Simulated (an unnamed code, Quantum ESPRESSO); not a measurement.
```
Mode couplings of WC (P-6m2) in a second program
1.0
     2.92178    0.00000    0.00000
    -1.46089    2.53033    0.00000
     0.00000    0.00000    2.84766
W C
1 1
Direct
  0.00000 0.00000 0.00000
  0.66667 0.33333 0.50000
# method: DFT PBE, scalar-relativistic, plane waves, PAW (and 1 further level or step)
# program: the unnamed code and Quantum ESPRESSO 7.5
# settings of one run: cutoff 420 eV, 6×6×6 k-mesh, Methfessel-Paxton occupations, smearing width 0.2 eV, 12×12×8 scattering mesh, electron occupations off, 2×2×2 q-mesh
# notes: The program’s warnings: phonon interpolation lacks quadrupole term. The resistivity is not converged: the component that moves most changes by 81 % between the two finest meshes at 300 K. No spin–orbit coupling, which matters for W. In the run quoted no mode is imaginary at the wavevectors of the 2×2×2 mesh; wavevectors off that mesh are interpolated. Only scattering by harmonic phonons counts; impurities, grain boundaries and thermal expansion are left out.
# run: PBE, q 2×2×2, k 6×6×6, scattering 12×12×8 (Methfessel–Paxton smearing of 0.2 eV)
# coupling constant λ: 0.141
# log mean phonon energy ħω_log: 39.4 meV
# states at the Fermi level: 0.134 states/eV/spin/cell
# resistivity at 300 K: 10.5, 10.5, 22.3 μΩ cm (xx, yy, zz)
# Drude plasma energy: 3.36, 3.36, 2.22 eV (xx, yy, zz)
# resistivity times mean free path: 24.9, 24.9, 49.0 × 10⁻¹⁶ Ω m² (xx, yy, zz)
# Hall coefficient at 300 K: 120, 120, 189 (field along x, y, z) × 10⁻¹¹ m³/C
# change between its two finest scattering meshes: λ 22 %, resistivity at 300 K 81 %
# time of that run: 27 s
# coupling λ by Gaussian sums at 0.2 eV, Quantum ESPRESSO, GBRV, cutoff 707 eV, q 2×2×2, k 8×8×8: 0.227
# coupling λ by Gaussian sums at 0.2 eV, Quantum ESPRESSO, GBRV, cutoff 707 eV, q 2×2×2, k 12×12×10: 0.166
```

Wall times in the study that this comes from, which may hold more runs than are used here (PBE, WC, 2 atoms), on shared hosts:

| program | run | k-mesh | cutoff | q-mesh | dense mesh | hardware | runs | wall time |
| --- | --- | --- | --- | --- | --- | --- | --- | --- |
| unnamed code | SCF | 9×9×6 | 420 eV | – | – | 4 threads of Arm Neoverse N1 | 1 | 0.75 s |
| unnamed code | cell relaxation | 12×12×10 | 420 eV | – | – | 4 threads of Arm Neoverse N1 | 2 | 5.9 to 7.9 s each |
| unnamed code | DFPT phonons and electron-phonon coupling | 6×6×6 | 420 eV | 2×2×2 | 12×12×8 | 4 threads of Arm Neoverse N1 | 1 | 27 s |

Each time is that of one step. Some steps read the files of earlier runs, which need not all be listed here.

[Logs are printed without paths, hosts, clocks, repeated set-up lines and the standing remarks that a program may print on its own settings, such as how far it seeks lower states.]

[Hosts, paths, dates, database ids (printed as entryN), source tags and the programs' standing remarks are cut or masked in the printed files.]
